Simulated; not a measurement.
# Al_i (6-fold void) in SrAl2S4 (Cccm), charge +1, part 2 of 2

Wanted: the geometry of Al_i (6-fold void) at charge +1 in SrAl2S4 (Cccm), and the states that it brings. We take a cell of 56 host atoms with 1 Al put in.

Plane-wave PAW DFT, PBEsol; relaxation and single points of a defect supercell at fixed charge in a uniform background.

So far: The starting structure; Relaxation, PBEsol.

## (3) Single point on the relaxed structure

Level of this step: plane-wave PAW DFT, PBEsol; single point of a charged defect supercell on the structure relaxed with PBEsol.

Defect states can disperse in a cell of this size, so the energy is taken again at a 2×2×2 shifted mesh, on the relaxed structure. This run also reports how far each state near the gap is spread.

The sampling is now a 2×2×2 shifted mesh.

qp1.point/input.yaml reads:

```yaml
crystal:
  checkpoint: "../qp1.relax.run"
  host: checkpoint
total_charge: 1
basis:
  ecutwfc: 420
  xc_grid: 2
hamiltonian:
  xc: pbesol
kpoints:
  mp_grid: { grid: [2, 2, 2], shift: [0.5, 0.5, 0.5] }
scf:
  occupations: { method: fermi_dirac, width: 0.01 }
  max_iter: 60
output:
  forces: true
  eigenvalues: true
  charged_corrections:
    epsilon: [5.15, 4.65, 4.64]
    static_epsilon: [9.32, 8.46, 7.92]
    defect_position: [0.356364, 0.370336, 0.129664]
  eigenstates: { localisation: true }
  populations: true
  band_densities: [{ bands: [v1, v1] }, { bands: [c1, c1] }]
  write_density: true
  write_potential: true
  volumetric_format: npy
  elf: true
checkpoint:
  read: "../qp1.relax.run"
  write: "../qp1.point.run"
  compress: false
  write_wavefunctions: false
  write_every: 100000
```

Launch:

```console
$ dft run input.yaml --threads 4 --pin off --max-ram 7536MiB --backend cpu --events-out ev --progress --plain --runs-dir out
```

Numbers of over 12 decimals in the logs are rounded to 6 here.

Output:

```text
[...]
crystal.checkpoint: the structure is that of <dir>, a `relax` run, at its step 6: its result, under pbesol at a charge of 1 e; 57 atoms read, 0 with a starting moment; crystal.structure_sha256 for this input is
[...]
Crystal: 57 atoms, lattice volume = 1277.713 Å³
Basis set: ecut = 420 eV, 24919 PW (Γ), exchange–correlation on 200×162×160 points (8 copies of the dense FFT grid, shifted against one another)
Bands: 218, of which v1, the nominal top of the filled ones, is band 161 counted from 1 (160 counted from 0)
Symmetry: 1 space group operations
[...]
k-points: 4 of 8 (time reversal used)
[...]
Stability of the state it starts from, as read at its close in the unpolarized treatment: not read negative (Ritz values of 1 − χ₀K, real part plus size of imaginary part, from 1.1 to 1.9, by its mixing steps under no symmetry)
[...]
iter 1 solved again at ethr=5.32e-7 eV; its pass at ethr=3.10e-3 eV (dr2=1.71e-3 eV) is discarded
[...]
SCF iter   6: F=-65259.283903 eV  HF=-65259.283903 eV  |F-HF|=2.09e-8  |Δ(HF+E_count)|=   1.55e-7  Δρ=7.47e-7  dr2=2.15e-8  ethr=3.11e-11  ⟨swp⟩=14.2  Hψ=7074  notcnv=0
SCF 1 converged in 6 iterations: F = -65259.283903 eV  dr2 = 2.15e-8
[...]
SCF converged after 6 iterations
Free energy (F): -65259.283903 eV
[...]
Internal energy: -65259.283903 eV  (E = F + TS)
E sigma→0 (E₀):  -65259.283903 eV
Fermi energy:    6.717763 eV
[...]
--- Forces (eV/Å), atoms counted from 1 ---
  atom   1  Sr     0.00016904    -0.00653740    -0.00755635
  atom   2  Sr     0.00283505    -0.00095864    -0.01095647
  [... 2 atoms left out ...]
  atom   5  Sr    -0.00100775     0.01379958     0.01102546
  [... 2 atoms left out ...]
  atom   8  Sr     0.00887530     0.01459328     0.00162300
  [... 16 atoms left out ...]
  atom  25  S      0.02530592     0.01612489     0.00385909
  [... 7 atoms left out ...]
  atom  33  S      0.02054837     0.00125787    -0.01221560
  [... 3 atoms left out ...]
  atom  37  S     -0.00120048     0.02574972    -0.00578642
  [... 11 atoms left out ...]
  atom  49  S      0.02510747    -0.00914029    -0.00243483
  [... 1 atom left out ...]
  atom  51  S      0.02879781    -0.00213744     0.00174383
  [... 1 atom left out ...]
  atom  53  S     -0.03459323    -0.00574959    -0.02145810
  atom  54  S     -0.03272612    -0.01870824    -0.02190434
  [... 2 atoms left out ...]
  atom  57  Al    -0.00356379     0.00432075     0.00684528
  max |Σ_I F_I| component: 1.74e-5 eV/Å
[...]
F Makov-Payne    = n/a  (the rows are of the electrons' constant alone; dft place-levels tells what screens the charge)
[...]
--- Band table (eV) ---
[...]
[... further k-points left out ...]
--- Löwdin populations: 57 sites ---
  site symbol       q [e]
     0     Sr      8.3205
     1     Sr      8.3163
  [... 2 atoms left out ...]
     4     Sr      8.3138
  [... 2 atoms left out ...]
     7     Sr      8.3130
  [... 16 atoms left out ...]
    24      S      6.5191
  [... 7 atoms left out ...]
    32      S      6.4575
  [... 3 atoms left out ...]
    36      S      6.4982
  [... 11 atoms left out ...]
    48      S      6.4492
  [... 1 atom left out ...]
    50      S      6.5122
  [... 1 atom left out ...]
    52      S      6.5278
    53      S      6.4833
  [... 2 atoms left out ...]
    56     Al      3.0228
  spilling = 0.012290 (of n_electrons = 322.000000)
--- Band densities, each state counted as filled ---
  window                                       electrons  max residual (eV)  cut levels
  bands: [v1, v1]                               2.000000             2.8e-9           0
  bands: [c1, c1]                               2.000000             4.8e-4           0
```

It took 88 s on 4 threads of Arm Neoverse V1, shared host; peak memory 4.8 GiB; 5.6 min of CPU time.

Under PBEsol at a 2×2×2 shifted mesh the largest force component on this structure is 0.04 eV/Å.

From eigenstates.tsv, first k-point; energies on the run's zero. The participation number counts the atoms that a state is spread over, of 57; bands count from 0.

| spin | band | energy (eV) | occupation | participation | largest share on | share |
| --- | --- | --- | --- | --- | --- | --- |
| both | 155 | 4.327 | 2.00 | 32.4 | S55 | 0.05 |
| both | 156 | 4.371 | 2.00 | 33.9 | S44 | 0.05 |
| both | 157 | 4.405 | 2.00 | 26.5 | S39 | 0.07 |
| both | 158 | 4.454 | 2.00 | 22.7 | S53 | 0.07 |
| both | 159 | 4.487 | 2.00 | 21.5 | S27 | 0.07 |
| both | 160 | 5.487 | 2.00 | 5.7 | Al57 | 0.39 |
| both | 161 | 7.905 | 0.00 | 7.4 | Al57 | 0.32 |
| both | 162 | 8.489 | 0.00 | 23.2 | Al57 | 0.14 |
| both | 163 | 8.513 | 0.00 | 21.3 | Al57 | 0.16 |
| both | 164 | 8.624 | 0.00 | 42.4 | Sr1 | 0.05 |
| both | 165 | 8.745 | 0.00 | 49.3 | Al16 | 0.03 |

Under PBEsol at the first k-point of a 2×2×2 shifted mesh, the highest filled state is spread over 6 of 57 atoms, and the lowest empty one, 2.42 eV above it, is spread over 7 of 57 atoms.

Löwdin populations of the atoms near the centre, and their excess over far atoms of the same element, which can also hold differences between inequivalent host sites (the log counts sites from 0):

| atom | distance from the centre (Å) | electrons | excess |
| --- | --- | --- | --- |
| Al57 | 0.20 | 3.023 | 0.573 |
| S33 | 2.86 | 6.457 | -0.102 |
| S49 | 2.87 | 6.449 | -0.110 |
| S37 | 2.96 | 6.498 | -0.061 |
| S54 | 3.02 | 6.483 | -0.076 |
| S51 | 3.15 | 6.512 | -0.047 |
| Sr5 | 3.21 | 8.314 | -0.005 |
| Sr8 | 3.24 | 8.313 | -0.005 |

Smooth density of the highest filled band in the ac plane at fractional y = 0.370, through the centre, with atoms of Sr and Al and S within 0.45 Å of it.

Ten steps, logarithmic in the rise over the least value, from '0' (0.00 Å⁻³) to '9' (0.12 Å⁻³), each cell a mean:
```
00000000001110024565430244101110000010000
00000100000011244422210144223321000111100
00000111000000246776310123314432100012110
00000011000000014678642112212443210001100
10000000000000011235543211100122210001222
21100000000000012344311110000011110001223
11100000000000001245542100000000110000011
00000000000000000123444310000000011000000
12221000000000000001233310000000011100001
23443100000000000000011110000000000011012
34554310000000000000000000000000000001112
23566410000000000000000111110000000000001
12345412211000001211000123221000000000000
00011256542111002333210012111100000011000
00002467753111221355321001111100000012210
00001356652000134235532100012110000012220
00001122212333113432333210001110000000010
00001110035676541244211110000000000000000
00001210146889986312320000000000000000000
00000122026789998741121000000000000000000
00000023203678899975101100000000000000000
00000002211467889997410110000000000000000
00000001221146789998520121000000000000000
00000000111003578887630132000000000000000
```
Columns run along a (14.7 Å), rows up along c (11.9 Å). Atoms in or near the plane, at fractional coordinates: Sr at (0.87, 0.12), Sr at (0.88, 0.63), Al at (0.62, 0.12), Al at (0.62, 0.62), Al at (0.12, 0.13), Al at (0.13, 0.63), S at (0.67, 0.41), S at (0.16, 0.42), S at (0.16, 0.92), S at (0.91, 0.34), S at (0.92, 0.83), S at (0.42, 0.84), Al at (0.35, 0.12).

Smooth density of the lowest empty band in the ac plane at fractional y = 0.370, through the centre, with atoms of Sr and Al and S within 0.45 Å of it.

Values in units of 1e-2 Å⁻³, 13 rows by 16 columns, each cell a mean:
```
0.0 0.0 0.1 0.0 0.0 0.2 1.2 1.6 0.4 0.2 0.2 0.1 0.1 0.0 0.0 0.0
0.0 0.0 0.2 0.1 0.0 0.1 0.5 0.5 0.1 0.0 0.1 0.2 0.2 0.0 0.0 0.0
0.1 0.0 0.0 0.0 0.0 0.0 0.2 0.8 0.4 0.0 0.0 0.0 0.2 0.1 0.0 0.2
0.0 0.0 0.0 0.0 0.0 0.0 0.0 0.1 0.1 0.0 0.0 0.0 0.0 0.0 0.0 0.0
0.3 0.2 0.0 0.0 0.0 0.0 0.0 0.1 0.3 0.2 0.0 0.0 0.0 0.1 0.0 0.1
0.3 0.4 0.1 0.0 0.0 0.0 0.0 0.0 0.1 0.1 0.0 0.0 0.0 0.0 0.1 0.1
0.1 0.2 0.2 0.1 0.0 0.0 0.0 0.1 0.0 0.1 0.1 0.0 0.0 0.0 0.0 0.0
0.0 0.1 0.7 0.5 0.0 0.0 0.1 0.2 0.1 0.1 0.1 0.0 0.0 0.1 0.2 0.0
0.0 0.0 0.2 0.2 0.4 0.2 0.1 0.2 0.2 0.1 0.0 0.0 0.0 0.0 0.2 0.1
0.0 0.0 0.0 0.6 2.4 1.8 0.2 0.3 0.1 0.0 0.0 0.0 0.0 0.0 0.0 0.0
0.0 0.0 0.0 0.2 1.6 2.2 0.7 0.0 0.1 0.0 0.0 0.0 0.0 0.0 0.0 0.0
0.0 0.0 0.0 0.0 0.3 0.7 0.8 0.2 0.0 0.0 0.0 0.0 0.0 0.0 0.0 0.0
0.0 0.0 0.0 0.0 0.2 1.9 4.4 2.2 0.2 0.1 0.0 0.0 0.0 0.0 0.0 0.0
```
Columns run along a (14.7 Å), rows up along c (11.9 Å). Atoms in or near the plane, at fractional coordinates: Sr at (0.87, 0.12), Sr at (0.88, 0.63), Al at (0.62, 0.12), Al at (0.62, 0.62), Al at (0.12, 0.13), Al at (0.13, 0.63), S at (0.67, 0.41), S at (0.16, 0.42), S at (0.16, 0.92), S at (0.91, 0.34), S at (0.92, 0.83), S at (0.42, 0.84), Al at (0.35, 0.12).

Valence density in the ac plane at fractional y = 0.370, through the centre, with atoms of Sr and Al and S within 0.45 Å of it. It is the smooth field of the valence electrons, not physical close to the nuclei.

Ten even steps from '0' (0.0 e/Å³) to '9' (2.6 e/Å³), each cell a mean:
```
00134432100000000000000134321000000000000
00024333200000011110000124442100000011100
00002344310000023331000012343210000123321
10000122210000013443200000123210000024443
31000000000000001334320000001100000012344
32100000000000000123321000000000000001234
22100000000000000001111100000000123210011
01100000000000000000001000000000158973000
00000000000000000000000000000000038878400
00000000000000000000000000000000003899720
00011100000000000000000011000000000146630
00123321000000000000000122210000000001110
00134442100000000000000134431000000000000
00023323210000011100000124343100000111100
00001334320000013321000012344210000123321
10000123320000013443100000123210000124442
21000000110000001344310000001100000013344
32100000000000000123321000000000000001233
21100000000000000001121100000000123200011
01000000000000000000001000000000158852000
00000000000000000000000000000000049888300
00000000000000000000000000000000014889620
00111100000000000000000011000000000257520
00123321000000000000000122210000000001110
```
Columns run along a (14.7 Å), rows up along c (11.9 Å). Atoms in or near the plane, at fractional coordinates: Sr at (0.87, 0.12), Sr at (0.88, 0.63), Al at (0.62, 0.12), Al at (0.62, 0.62), Al at (0.12, 0.13), Al at (0.13, 0.63), S at (0.67, 0.41), S at (0.16, 0.42), S at (0.16, 0.92), S at (0.91, 0.34), S at (0.92, 0.83), S at (0.42, 0.84), Al at (0.35, 0.12).

From the caveats of place-levels on the PBEsol run of this state at a 2×2×2 shifted mesh, each cut to its opening words:

- charge +1: it parts from the run at its places by a charge that spreads by about 2.2 Å along one vector (1.6 Å or more is wide), by the spins about the atoms, where the [...]
- charge +1: its displacements don't fall off away from the defect: farther atoms stand 0.041 Å off the host's places

## (4) What came out

| Item | Value |
| --- | --- |
| charge | +1 |
| total moment | none, the run has no spin polarisation |
| energy gained in the first finished relaxation of this state as set up | 1.05 eV, from the start as set up |
| largest displacement from the places given at the start | 0.26 Å |
| neighbours of Al57 | S 2.71, S 2.77, S 2.88, S 3.00, Sr 3.25, Sr 3.25, Al 3.28, S 3.30, S 3.31 Å |
| highest filled state at the first k-point | spread over 6 of 57 atoms |
| lowest empty state at the first k-point | 2.42 eV above it, spread over 7 of 57 atoms |

In words: At charge +1 the cell relaxes by 1.05 eV from its start (a figure that depends in part on that start) in its first finished relaxation; after the last one (PBEsol) atoms stand up to 0.26 Å from the places given at the start; at the first k-point the highest filled state is spread over 6 of 57 atoms and the lowest empty one lies 2.42 eV above it. place-levels (PBEsol) holds charge +1 at 0 μB, and puts (+2/+1) at 0.76 eV and (+1/0) at 3.00 eV above the valence top, with a gap of 3.80 eV. The energy fell by 1.054 eV from the randomly displaced start; against the sites as typed, Sr8 ends farthest off, by 0.26 Å, once the mean shift is taken out. Against a neutral run at the same places, place-levels reads the difference in charge as wide (2.18 Å where it is widest against the cell, wide from 1.60 Å); the carrier so read can be that of either run. Limits: PBEsol makes the gap too small and tends to spread out bound carriers.

[Logs are printed without paths, hosts, clocks, repeated set-up lines and the standing remarks that a program may print on its own settings, such as how far it seeks lower states.]

[Hosts, paths, dates, database ids (printed as entryN), source tags and the programs' standing remarks are cut or masked in the printed files.]

[A defect's name tells the site on which it was built; relaxed atoms can leave that site.]

[For some hosts the program warned that the k-mesh of the response run may be too coarse for force constants and the static dielectric constant; such warnings are not shown here.]
